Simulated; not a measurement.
# Settings and their price: liquid aqueous KCl at 289 K (120 atoms)

Density of this cell: 1.17 g/cm³. The cell holds 120 atoms: 38 O, 76 H, 3 K and 3 Cl. Cell: a = 10.881 Å, b = 10.881 Å, c = 10.881 Å, α = 90.0°, β = 90.0°, γ = 90.0°. 38 H2O, 3 K+, 3 Cl- placed at random, at 1.17 g/cm³; overlaps pushed apart, then 10 ps at 389 K with Joung-Cheatham ions (J. Phys. Chem. B 112, 9020 (2008)); SPC/E water (Berendsen, Grigera and Straatsma, J. Phys. Chem. 91, 6269 (1987)). Snapshot after 20 ps at 289 K and fixed volume. The starting density is a measured one.

Geometry: as built.

Reference run: Kohn-Sham DFT, PBE, PAW (set soft_2), plane waves, cutoff 420 eV, Γ point, fixed occupations.

| Item | Value |
| --- | --- |
| r.m.s. force component | 0.5063 eV/Å |
| pressure | -1.424 GPa |
| gap (highest filled to lowest empty level) | 4.08 eV |
| SCF cycles | 9 |
| time | 6.9 s on 4 threads of AMD EPYC 9R45, shared host |

**Question.** The same geometry is run again with each of these changes. How far do the results move, and how long does each run take?
- k-mesh 2×2×2
- spin polarised
- functional HSE06
- cutoff 350 eV

Each row is set against the plane-wave reference (Kohn-Sham DFT, PBE, PAW (set soft_2), plane waves; r.m.s. force component 0.506 eV/Å). Energies are set beside the reference only for runs with its functional, potentials and electron count. The program adds a Pulay correction for the finite basis to its stress, so pressure follows the cutoff otherwise than in a code without one. Times are for 4 threads of AMD EPYC 9R45, shared host. The reference's time includes ELF and grids, which some other runs skip.

| run | Δ force, r.m.s. (meV/Å) | share of r.m.s. force (%) | Δ energy (meV/atom) | Δ pressure (GPa) | Δ gap (eV) | cycles | time | host memory (GiB) |
| --- | --- | --- | --- | --- | --- | --- | --- | --- |
| reference | - | - | - | - | - | 9 | 6.9 s | 1.5 |
| k-mesh 2×2×2 | 1.54 | 0.304 | -0.170 | -0.0099 | 7.0e-4 | 9 | 35 s | 6.8 |
| spin polarised § | 0.009 | 0.0019 | 0 | 0 | -1.0e-4 | 12 | 6.7 s | 1.7 |
| functional HSE06 | 347 | 68.5 | - | -2.06 | 1.70 | 15 | 60 s | 3.0 |
| cutoff 350 eV | 9.44 | 1.87 | 35.3 | 0.0557 | -0.0075 | 9 | 4 s | 1.2 |

§ No starting moments were typed, so this run doesn't test for magnetism.

The change to functional HSE06 moves the forces by 347 meV/Å r.m.s. (68 %). Left aside, for changing more than the model or being in doubt: spin polarised (0.009 meV/Å). Among numerical settings the force difference runs from 1.5 meV/Å (k-mesh 2×2×2) to 9.4 meV/Å (cutoff 350 eV). The gap changes by +1.70 eV with HSE06. 

[Hosts, paths, dates, database ids (printed as entryN), source tags and the programs' standing remarks are cut or masked in the printed files.]
